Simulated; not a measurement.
# YOF (P4/nmm): the host for defect calculations

Aim: the runs on the perfect crystal YOF (P4/nmm) that a defect calculation needs first.

Method: plane-wave PAW DFT, LDA; relaxation of the host's cell and atoms, in the first sound run; inputs show where later runs differ.

## Step 1: The structure

Symmetry: P4/nmm, No. 129, tetragonal system. The conventional cell has a = 3.832 Å, b = 3.832 Å, c = 5.447 Å, α = 90.00°, β = 90.00°, γ = 90.00°. Y has 4 O at 2.24 Å and 4 F at 2.48 Å nearest. Nearest to O lie 4 Y at 2.24 Å. F has 4 Y at 2.48 Å nearest. Farther neighbours and most contacts between anions are not listed.

## Step 2: Host cell relaxation

Lattice and positions are set free, within the symmetry that the program keeps.

Input file cell/input.yaml:

```yaml
crystal:
  lattice:
    - [3.832269, 0.0, 0.0]
    - [0.0, 3.832269, 0.0]
    - [0.0, 0.0, 5.4466588]
  atoms:
    - { symbol: "Y", position: [0.5, 0.0, 0.71147552] }
    - { symbol: "Y", position: [0.0, 0.5, 0.28852448] }
    - { symbol: O, position: [0.0, 0.0, 0.5] }
    - { symbol: O, position: [0.5, 0.5, 0.5] }
    - { symbol: F, position: [0.5, 0.5, 0.0] }
    - { symbol: F, position: [0.0, 0.0, 0.0] }
basis:
  ecutwfc: 420
  xc_grid: 2
hamiltonian:
  xc: lda
kpoints:
  mp_grid: { grid: [7, 7, 5] }
scf:
  occupations: { method: fixed }
  max_iter: 100
relax:
  f_tol: 0.005
  max_steps: 60
  cell: {}
output:
  forces: true
  stress: true
checkpoint:
  write: "../cell.run"
  compress: false
  write_wavefunctions: false
  write_every: 100000
```

The run is started by

```sh
$ dft run input.yaml --threads 4 --pin off --max-ram 7536MiB --backend cpu --events-out ev --progress --plain --runs-dir out
```

Numbers of over 12 decimals in the logs are rounded to 6 here.

Output:

```text
[... repeated set-up lines and file paths are left out, and long positions are rounded to six places ...]
Engine: dft, x86_64-unknown-linux-gnu
Pseudopotentials: kind: paw
Pseudopotential: Y, paw, valence charge 11, recommended cutoff 420 eV (normal), Y.paw
Pseudopotential: O, paw, valence charge 6, recommended cutoff 420 eV (normal), O.paw
Pseudopotential: F, paw, valence charge 7, recommended cutoff 420 eV (normal), F.paw
Functional definition: SPW92
  exchange = slater_x
  correlation = pw_c
Crystal: 6 atoms, lattice volume = 79.991 Å³
Basis set: ecut = 420 eV, 1539 PW (Γ), exchange–correlation on 54×54×80 points (8 copies of the dense FFT grid, shifted against one another)
Bands: 30, of which v1, the nominal top of the filled ones, is band 24 counted from 1 (23 counted from 0)
Symmetry: 16 space group operations
Space group: P4/nmm (ITA 129), of the structure as read, at distance tolerance 4.3e-5 Å
k-points: 30 of 245
Non-local potential: Y, projectors of the file, l = 0: 3, l = 1: 2, l = 2: 2, l = 3: 1
Non-local potential: O, projectors of the file, l = 0: 2, l = 1: 2, l = 2: 1
Non-local potential: F, projectors of the file, l = 0: 2, l = 1: 2, l = 2: 1
PAW form: soft (Blöchl's): semilocal exchange-correlation on the pseudo side does not see the compensation charge
PAW frozen core: Y, regenerated for the run's functional, and the local potential with it (the file was generated under x = pbe(κ = 0.804, μ = 0.219515), c = pbe(β = 0.066725))
PAW frozen core: O, regenerated for the run's functional, and the local potential with it (the file was generated under x = pbe(κ = 0.804, μ = 0.219515), c = pbe(β = 0.066725))
PAW frozen core: F, regenerated for the run's functional, and the local potential with it (the file was generated under x = pbe(κ = 0.804, μ = 0.219515), c = pbe(β = 0.066725))
PAW one-centre angular grid: Y, 590 points (default); XC on 64 Gauss nodes
PAW one-centre angular grid: O, 110 points (default); XC on 64 Gauss nodes
PAW one-centre angular grid: F, 110 points (default); XC on 64 Gauss nodes
Initial density: superposition of atomic densities (neutral atoms: chi_scale 0, normalization atom), corrected by the library's trained network
Initial wavefunctions: pseudopotential atomic-orbital guess
Functional: x = slater, c = lda
SCF iter   1: F=—  HF=-10202.464371 eV  |F-HF|=—  |Δ(HF+E_count)|=         —  Δρ=1.92e-2  dr2=2.43e-1  ethr=1.77e-3  ⟨swp⟩=4.5  Hψ=3327  notcnv=0  defer=94
preconditioner: auto → Resta (q_TF=auto, 2.506 Å⁻¹)  ε∞=3.8  [insulator: Δε(μ)=4.607 eV  Ē_g=16.596 eV  n_scr=20 (ndim 8)  ℏωp=27.5 eV  f_vac=0.065  ε∞_Penn≈3.8]
SCF iter   2: F=—  HF=-10202.404394 eV  |F-HF|=—  |Δ(HF+E_count)|=   6.00e-2  Δρ=5.96e-3  dr2=9.77e-3  ethr=5.06e-4  ⟨swp⟩=2.0  Hψ=1589  notcnv=0  defer=114
SCF iter   3: F=—  HF=-10202.401924 eV  |F-HF|=—  |Δ(HF+E_count)|=   2.47e-3  Δρ=2.38e-3  dr2=2.06e-3  ethr=2.04e-5  ⟨swp⟩=2.0  Hψ=1339  notcnv=0  defer=89
automatic band count: iteration 3 solves 29 bands in place of 30: the levels show a gap, and the empty bands left out lie too high to hold charge; the band table lists the bands solved (type scf.n_extra_bands for more)
SCF iter   4: F=—  HF=-10202.401539 eV  |F-HF|=—  |Δ(HF+E_count)|=   3.86e-4  Δρ=1.04e-3  dr2=5.92e-4  ethr=4.30e-6  ⟨swp⟩=2.7  Hψ=1452  notcnv=0  defer=79
SCF iter   5: F=—  HF=-10202.401394 eV  |F-HF|=—  |Δ(HF+E_count)|=   1.45e-4  Δρ=1.43e-4  dr2=1.83e-5  ethr=1.23e-6  ⟨swp⟩=2.0  Hψ=1270  notcnv=0  defer=14
SCF iter   6: F=—  HF=-10202.401398 eV  |F-HF|=—  |Δ(HF+E_count)|=   4.19e-6  Δρ=4.63e-5  dr2=1.48e-6  ethr=3.81e-8  ⟨swp⟩=2.1  Hψ=1384  notcnv=0  defer=11
SCF iter   7: F=-10202.401398 eV  HF=-10202.401398 eV  |F-HF|=1.90e-8  |Δ(HF+E_count)|=   1.21e-7  Δρ=6.85e-6  dr2=3.24e-8  ethr=2.08e-10  ⟨swp⟩=3.0  Hψ=3502  notcnv=0
SCF 1 converged in 7 iterations: F = -10202.401398 eV  dr2 = 3.24e-8
  greatest PAW one-centre occupation: 0.993 electrons in one spin orbital (limit 2), on the Y atom at site 1 (counted from 0), in its partial waves of l = 0
relax step   1: F+E_penalty+E_count = -10202.40139798 eV  Δ(F+E_penalty+E_count) = +0.000e0 eV  max|allowed force component| = 1.842e-1 eV/Å  Δτ_max = 0.0000 Å  P = -6.828 GPa  Ω = 79.991 Å³  (7 SCF iters, dr2 threshold 1.00e-7 eV, accepted)
[... the SCF cycles and remarks between the steps are left out from here to the last step ...]
relax step   2: F+E_penalty+E_count = -10202.49345286 eV  Δ(F+E_penalty+E_count) = -9.205e-2 eV  max|allowed force component| = 4.761e-2 eV/Å  Δτ_max = 0.0163 Å  P = +3.039 GPa  Ω = 74.843 Å³  energy of the carried Pulay correction = +2.665e-2 eV  (7 SCF iters, dr2 threshold 6.00e-7 eV, accepted)
relax step   3: F+E_penalty+E_count = -10202.49913810 eV  Δ(F+E_penalty+E_count) = -5.685e-3 eV  max|allowed force component| = 2.742e-2 eV/Å  Δτ_max = 0.0092 Å  P = -0.174 GPa  Ω = 76.428 Å³  energy of the carried Pulay correction = +1.826e-2 eV  (7 SCF iters, dr2 threshold 6.00e-7 eV, accepted)
relax step   4: F+E_penalty+E_count = -10202.49977647 eV  Δ(F+E_penalty+E_count) = -6.384e-4 eV  max|allowed force component| = 2.390e-4 eV/Å  Δτ_max = 0.0014 Å  P = -0.025 GPa  Ω = 76.328 Å³  energy of the carried Pulay correction = +1.878e-2 eV  (4 SCF iters, dr2 threshold 2.55e-7 eV, accepted)
relax step   5: F+E_penalty+E_count = -10202.49984738 eV  Δ(F+E_penalty+E_count) = -7.091e-5 eV  max|allowed force component| = 1.501e-3 eV/Å  Δτ_max = 0.0001 Å  P = -0.002 GPa  Ω = 76.319 Å³  energy of the carried Pulay correction = +1.883e-2 eV  (4 SCF iters, dr2 threshold 1.76e-8 eV, accepted)
relax step   6: F+E_penalty+E_count = -10202.48523219 eV  Δ(F+E_penalty+E_count) = +1.462e-2 eV  max|allowed force component| = 1.345e-3 eV/Å  Δτ_max = 0.0000 Å  P = -0.356 GPa  Ω = 76.319 Å³  stress off target by 3.62e-1 GPa  SCF on the basis re-selected at this cell (its energy is not comparable with the rows above)  (7 SCF iters)
relax step   7: F+E_penalty+E_count = -10202.48633688 eV  Δ(F+E_penalty+E_count) = -1.105e-3 eV  max|allowed force component| = 1.777e-4 eV/Å  Δτ_max = 0.0007 Å  P = -0.006 GPa  Ω = 76.144 Å³  energy of the carried Pulay correction = +9.083e-4 eV  (5 SCF iters, dr2 threshold 3.28e-7 eV, accepted)
iter 1 solved again at ethr=6.71e-9 eV; its pass at ethr=3.10e-3 eV (dr2=3.22e-6 eV) is discarded
SCF iter   1: F=—  HF=-10202.485320 eV  |F-HF|=—  |Δ(HF+E_count)|=         —  Δρ=2.84e-5  dr2=1.38e-7  ethr=6.71e-9  ⟨swp⟩=3.4  Hψ=5937  notcnv=0  defer=120
SCF iter   2: F=—  HF=-10202.485320 eV  |F-HF|=—  |Δ(HF+E_count)|=   1.68e-8  Δρ=1.50e-5  dr2=4.11e-8  ethr=2.88e-10  ⟨swp⟩=1.3  Hψ=933  notcnv=0  defer=120
SCF iter   3: F=—  HF=-10202.485320 eV  |F-HF|=—  |Δ(HF+E_count)|=   4.23e-9  Δρ=3.08e-6  dr2=5.22e-9  ethr=8.56e-11  ⟨swp⟩=3.0  Hψ=1574  notcnv=0  defer=120
SCF iter   4: F=—  HF=-10202.485320 eV  |F-HF|=—  |Δ(HF+E_count)|=  8.26e-10  Δρ=8.12e-7  dr2=7.11e-10  ethr=1.09e-11  ⟨swp⟩=2.0  Hψ=1513  notcnv=0  defer=120
SCF iter   5: F=—  HF=-10202.485320 eV  |F-HF|=—  |Δ(HF+E_count)|=  1.86e-10  Δρ=4.14e-7  dr2=1.04e-10  ethr=1.48e-12  ⟨swp⟩=2.0  Hψ=1229  notcnv=0  defer=120
SCF iter   6: F=-10202.485320 eV  HF=-10202.485320 eV  |F-HF|=1.82e-12  |Δ(HF+E_count)|=  2.36e-11  Δρ=6.87e-8  dr2=5.69e-12  ethr=1.00e-12  ⟨swp⟩=4.0  Hψ=2820  notcnv=0
SCF 8 converged in 6 iterations: F = -10202.485320 eV  dr2 = 5.69e-12
relax step   8: F+E_penalty+E_count = -10202.48532015 eV  Δ(F+E_penalty+E_count) = +1.017e-3 eV  max|allowed force component| = 7.556e-5 eV/Å  Δτ_max = 0.0000 Å  P = -0.017 GPa  Ω = 76.144 Å³  stress off target by 1.92e-2 GPa  SCF on the basis re-selected at this cell (its energy is not comparable with the rows above)  (6 SCF iters)
basis re-selected at this cell: Δ(F+E_penalty+E_count) = +1.017e-3 eV, ΔP = -0.011 GPa vs the last step (what re-selecting the basis moved, of the pressure what is left beyond the Pulay correction that the steps carried, after the strain that the cell walked [...]
SCF converged after 6 iterations
Free energy (F): -10202.485320 eV
Harris-Foulkes:  -10202.485320 eV  (|F-HF|=1.82e-12)
Internal energy: -10202.485320 eV  (E = F + TS)
E sigma→0 (E₀):  -10202.485320 eV
Fermi energy:    8.594171 eV
--- Per-component energies (eV) ---
  E_band       = -199.020409
  E_kinetic    = 1379.751029
  E_local      = -2710.928641  (includes V_loc(G=0)·N_el)
  E_nonlocal   = 358.813142
  E_hartree    = 944.206991
  E_xc         = -650.457761
  E_vxc        = -793.409782  (∫ρ·V_xc dr)
  E_paw        = -6118.774939  (= ΣΔE_a)
  E_vpaw       = -321.669322  (= ΣTr[D̂ρ^β])
  E_aug_tail   = 0.009203  (compensation charges beyond the density's cutoff)
  E_ewald      = -3406.183863
  E_core_change = 1.079518  (= ΣΔE_core)
  E_smearing   = -0.000000  (= −TS)
  E_closure    = -0.000000  (closes the sum)
  Σ components = -10202.485320   (vs F -10202.485320, Δ=0.00e0)
--- Forces (eV/Å), atoms counted from 1 ---
  atom   1  Y     -0.00000000    -0.00000000    -0.00007556
  atom   2  Y      0.00000000     0.00000000     0.00007556
  atom   3  O     -0.00000000     0.00000000    -0.00000000
  atom   4  O      0.00000000    -0.00000000     0.00000000
  atom   5  F      0.00000000    -0.00000000     0.00000000
  atom   6  F     -0.00000000     0.00000000    -0.00000000
  max |Σ_I F_I| component: 7.63e-17 eV/Å
--- Stress (GPa, compression-positive) ---
       -0.016438       0.000000       0.000000
        0.000000      -0.016438       0.000000
        0.000000       0.000000      -0.019163
  P = ⅓ Tr σ = -0.0173 GPa (-0.173 kbar)
--- Relaxed structure (6 steps of the walk, 6 accepted, 2 SCFs on fresh bases) ---
  F+E_penalty+E_count = -10202.48532015 eV   max|allowed force component| = 7.556e-5 eV/Å   (the final SCF, on the basis selected at the relaxed cell)
  cell:  # Å, volume = 76.1441 Å³
    - [3.770727, 0, 0]
    - [0, 3.770727, 0]
    - [0, 0, 5.355328]
  atoms:
    - { symbol: Y, position: [0.5, 0, 0.713167] }
    - { symbol: Y, position: [0, 0.5, 0.286833] }
    - { symbol: O, position: [0, 0, 0.500000] }
    - { symbol: O, position: [0.5, 0.5, 0.500000] }
    - { symbol: F, position: [0.5, 0.5, -1.0616438075007299e-19] }
    - { symbol: F, position: [0, 0, -1.0616438075007304e-19] }
```

Elapsed: 12 s, on 4 threads of Intel Xeon Platinum 8488C (Sapphire Rapids), shared host; peak memory 0.55 GiB.

The steps of the relaxation:

```csv
step,energy less that of the first step (eV),largest force component (eV/Å),pressure (GPa),volume (Å³)
1,0.0000,0.1842,-6.83,79.99
2,-0.0921,0.0476,3.04,74.84
3,-0.0977,0.0274,-0.17,76.43
4,-0.0984,0.0002,-0.03,76.33
5,-0.0984,0.0015,0.00,76.32
6,-0.0838,0.0013,-0.36,76.32
7,-0.0849,0.0002,-0.01,76.14
8*,-0.0839,0.0001,-0.02,76.14
```

Relaxation steps marked * repeat the geometry before them on a plane-wave basis chosen anew for their cell, so energy and pressure can jump there. The log counts 2 steps on a newly chosen plane-wave basis, not all of them marked here; energy and pressure can jump at such steps.

The run keeps the 16 symmetry operations that it works with, so distortions that break them were not tested.

```csv
"conventional cell, symmetrised",before,after,change
a (Å),3.832,3.771,-1.6 %
b (Å),3.832,3.771,-1.6 %
c (Å),5.447,5.355,-1.7 %
volume (Å³/atom),13.33,12.69,-4.8 %
```

Final coordinates:

```xyz
6
Lattice="3.7707 0.0000 0.0000 0.0000 3.7707 0.0000 0.0000 0.0000 5.3553" Properties=species:S:1:pos:R:3 pbc="T T T"
Y     1.8854    0.0000    3.8192
Y     0.0000    1.8854    1.5361
O     0.0000    0.0000    2.6777
O     1.8854    1.8854    2.6777
F     1.8854    1.8854    0.0000
F     0.0000    0.0000    0.0000
```

This step gave:

```yaml
pressure: -0.01735 GPa
```

The relaxation ends with a largest force component of 7.6e-5 eV/Å and a pressure of -0.02 GPa.

## Step 3: Dielectric tensors of the host

The response to a uniform electric field gives the electronic dielectric tensor.

This step: plane-wave PAW DFPT, PBEsol; dielectric tensors, Born charges and zone-centre modes of the host.

Input file eps/input.yaml:

```yaml
crystal:
  lattice:
    - [3.7707265118, 0.0, 0.0]
    - [0.0, 3.7707265118, 0.0]
    - [0.0, 0.0, 5.3553277103]
  atoms:
    - { symbol: "Y", position: [0.5, 0.0, 0.7131673423] }
    - { symbol: "Y", position: [0.0, 0.5, 0.2868326577] }
    - { symbol: O, position: [0.0, 0.0, 0.5] }
    - { symbol: O, position: [0.5, 0.5, 0.5] }
    - { symbol: F, position: [0.5, 0.5, 0.0] }
    - { symbol: F, position: [0.0, 0.0, 0.0] }
basis:
  ecutwfc: 420
hamiltonian:
  xc: pbesol
kpoints:
  mp_grid: { grid: [6, 6, 5] }
scf:
  occupations: { method: fixed }
  max_iter: 100
phonons:
  method: dfpt
  dielectric: true
  rigid_motions: translations
```

Output:

```text
[...]
Crystal: 6 atoms, lattice volume = 76.144 Å³
Basis set: ecut = 420 eV, 1465 PW (Γ), exchange–correlation on 60×60×72 points (8 copies of the dense FFT grid, shifted against one another)
Bands: 30, of which v1, the nominal top of the filled ones, is band 24 counted from 1 (23 counted from 0)
Symmetry: 16 space group operations
k-points: 64 of 180 (irreducible under 2 space group operations, time reversal used)
[...]
SCF iter   1: F=—  HF=-10325.587168 eV  |F-HF|=—  |Δ(HF+E_count)|=         —  Δρ=1.61e-2  dr2=1.50e-1  ethr=1.77e-3  ⟨swp⟩=4.5  Hψ=7102  notcnv=0  defer=202
[...]
SCF iter   9: F=-10325.548654 eV  HF=-10325.548654 eV  |F-HF|=1.46e-11  |Δ(HF+E_count)|=   1.12e-9  Δρ=1.00e-7  dr2=4.45e-12  ethr=1.00e-12  ⟨swp⟩=12.0  Hψ=10991  notcnv=0
SCF 1 converged in 9 iterations: F = -10325.548654 eV  dr2 = 4.45e-12
[...]
NSCF: frozen V_eff on 4 k-points
DFPT response loops at Γ: preconditioner auto → none (the input reference at scf.mixing.eps_inf says where Resta's filter doesn't serve); β = 0.50; Broyden in place of MSR1
SCF converged after 9 iterations
Free energy (F): -10325.548654 eV
[...]
Internal energy: -10325.548654 eV  (E = F + TS)
E sigma→0 (E₀):  -10325.548654 eV
Fermi energy:    8.813244 eV
[...]
--- Band table (eV; the first three rows and the last of 64) ---
[...]
[... further k-points left out ...]
--- Phonons (Γ-DFPT): 6 representative perturbations + reference, on 64 of 180 k-points (Σ response iterations 20) ---
  k mesh reduced under 2 symmetry operations, with k and −k counted as one. Each operation leaves every solved perturbation unchanged. A smaller set is not considered because the run solves the response to a homogeneous field
  ASR residual: 7.842e-5 → 0.000e0 eV/Å²; symmetrization residual: 2.630e-6 eV/Å²
  ASR residual per site (eV/Å²): 2.54e-5 2.54e-5 7.84e-5 7.84e-5 7.63e-5 7.63e-5
  Γ frequencies (cm⁻¹): 0.00 0.00 0.00 158.09 158.09 167.86 167.86 185.07 286.31 298.95 318.25 318.25 384.02 384.02 439.58 556.46 556.46 559.58
  ε∞ (high-frequency dielectric tensor):
        3.639524     0.000000     0.000000
        0.000000     3.639524     0.000000
        0.000000     0.000000     3.160873
  ε⁰ (static dielectric tensor: ions relaxed, cell fixed):
       14.500486     0.000000    -0.000000
        0.000000    14.500486    -0.000000
       -0.000000    -0.000000     9.052942
  ε⁰ − ε∞ (ionic part):
       10.860961     0.000000    -0.000000
        0.000000    10.860961    -0.000000
       -0.000000    -0.000000     5.892069
  softest optical mode at Γ: 158.09 cm⁻¹; the repairs (sum rule, projections) moved no ω² at Γ by more than (1.46 cm⁻¹)²
  Born effective charges Z* (e; rows j = field, columns β = displacement):
    site 0:
         3.92232    0.00000   -0.00000
         0.00000    3.92232    0.00000
        -0.00000    0.00000    3.29784
    site 1:
         3.92232    0.00000    0.00000
        -0.00000    3.92232    0.00000
         0.00000   -0.00000    3.29784
    site 2:
        -2.65743   -0.00000    0.00000
        -0.00000   -2.65743    0.00000
        -0.00000   -0.00000   -1.65181
    site 3:
        -2.65743   -0.00000    0.00000
        -0.00000   -2.65743   -0.00000
         0.00000    0.00000   -1.65181
    site 4:
        -1.26489    0.00000   -0.00000
         0.00000   -1.26489    0.00000
        -0.00000   -0.00000   -1.64603
    site 5:
        -1.26489    0.00000   -0.00000
         0.00000   -1.26489    0.00000
        -0.00000   -0.00000   -1.64603
  Z* charge neutrality: 2.163e-5 e pre-enforcement
  k-mesh period / interband length: 22.6 Å / 1.10 Å = 20.58 at k = (0.0000, 0.0000, 0.0000), direct gap 5.431 eV — 14 or more, which is no proof of convergence
  optical modes at Γ without the LO–TO term, one row a degenerate level:
      ω (cm⁻¹)  modes    IR ((D/Å)²/amu)
        158.09      2            10.1801
        167.86      2             0.0000
        185.07      1             0.0000
        286.31      1            16.2318
        298.95      1             0.0000
        318.25      2             0.0000
        384.02      2            54.2943
        439.58      1             0.0000
        556.46      2             0.0000
        559.58      1             3.8620
  optical modes at Γ + LO–TO along q̂ = [1.0000, 0.0000, 0.0000]:
      ω (cm⁻¹)  modes    IR ((D/Å)²/amu)
        158.09      1             5.0901
        167.86      2             0.0000
        185.07      1             0.0000
[...]
optical modes at Γ + LO–TO along q̂ = [0.0000, 1.0000, 0.0000]:
      ω (cm⁻¹)  modes    IR ((D/Å)²/amu)
[...]
559.58      1             3.8620
        618.18      1            31.6834
  optical modes at Γ + LO–TO along q̂ = [0.0000, 0.0000, 1.0000]:
      ω (cm⁻¹)  modes    IR ((D/Å)²/amu)
        158.09      2            10.1801
        167.86      2             0.0000
        185.07      1             0.0000
        298.95      1             0.0000
        318.25      2             0.0000
        384.02      2            54.2943
        439.58      1             0.0000
        440.18      1             8.1115
        556.46      2             0.0000
        615.96      1            11.9823
```

It took 29 s on 4 threads; peak memory 1 GiB; 1.7 min of CPU time.

Electronic dielectric tensor:

```
3.64 0.00 0.00
0.00 3.64 0.00
0.00 0.00 3.16
```

Static dielectric tensor:

```
14.50  0.00  0.00
 0.00 14.50  0.00
 0.00  0.00  9.05
```

The principal values of the electronic dielectric tensor are 3.16, 3.64 and 3.64. The principal values of the static dielectric tensor are 9.05, 14.50 and 14.50.

## Step 4: Primitive cell on a dense mesh

A dense mesh gives the host's converged energy, against which the supercell's sampling is tested.

This step: plane-wave PAW DFT, LDA; single point of the host's primitive cell on a dense mesh.

Input file dense/input.yaml:

```yaml
crystal:
  lattice:
    - [3.7707265118, 0.0, 0.0]
    - [0.0, 3.7707265118, 0.0]
    - [0.0, 0.0, 5.3553277103]
  atoms:
    - { symbol: "Y", position: [0.5, 0.0, 0.7131673423] }
    - { symbol: "Y", position: [0.0, 0.5, 0.2868326577] }
    - { symbol: O, position: [0.0, 0.0, 0.5] }
    - { symbol: O, position: [0.5, 0.5, 0.5] }
    - { symbol: F, position: [0.5, 0.5, 0.0] }
    - { symbol: F, position: [0.0, 0.0, 0.0] }
basis:
  ecutwfc: 420
  xc_grid: 2
hamiltonian:
  xc: lda
kpoints:
  mp_grid: { grid: [7, 7, 5] }
scf:
  occupations: { method: fermi_dirac, width: 0.01 }
  max_iter: 80
```

Output:

```text
[...]
Crystal: 6 atoms, lattice volume = 76.144 Å³
Basis set: ecut = 420 eV, 1465 PW (Γ), exchange–correlation on 54×54×72 points (8 copies of the dense FFT grid, shifted against one another)
Bands: 30, of which v1, the nominal top of the filled ones, is band 24 counted from 1 (23 counted from 0)
Symmetry: 16 space group operations
[...]
k-points: 30 of 245
[...]
SCF iter   1: F=—  HF=-10202.544266 eV  |F-HF|=—  |Δ(HF+E_count)|=         —  Δρ=1.91e-2  dr2=2.25e-1  ethr=1.77e-3  ⟨swp⟩=5.6  Hψ=3802  notcnv=0
[...]
SCF iter   7: F=-10202.485320 eV  HF=-10202.485320 eV  |F-HF|=1.45e-8  |Δ(HF+E_count)|=   1.16e-7  Δρ=6.20e-6  dr2=2.24e-8  ethr=2.08e-10  ⟨swp⟩=3.0  Hψ=2055  notcnv=0
SCF 1 converged in 7 iterations: F = -10202.485320 eV  dr2 = 2.24e-8
[...]
SCF converged after 7 iterations
Free energy (F): -10202.485320 eV
[...]
Internal energy: -10202.485320 eV  (E = F + TS)
E sigma→0 (E₀):  -10202.485320 eV
Fermi energy:    11.129801 eV
[...]
```

Wall time 0.7 s (4 threads); peak memory 0.51 GiB.

(Continued in part 2 of 2.)

[Logs are printed without paths, hosts, clocks, repeated set-up lines and the standing remarks that a program may print on its own settings, such as how far it seeks lower states.]

[Hosts, paths, dates, database ids (printed as entryN), source tags and the programs' standing remarks are cut or masked in the printed files.]

[Runs of the host that timed out are not shown.]

[For some hosts the program warned that the k-mesh of the response run may be too coarse for force constants and the static dielectric constant; such warnings are not always shown.]
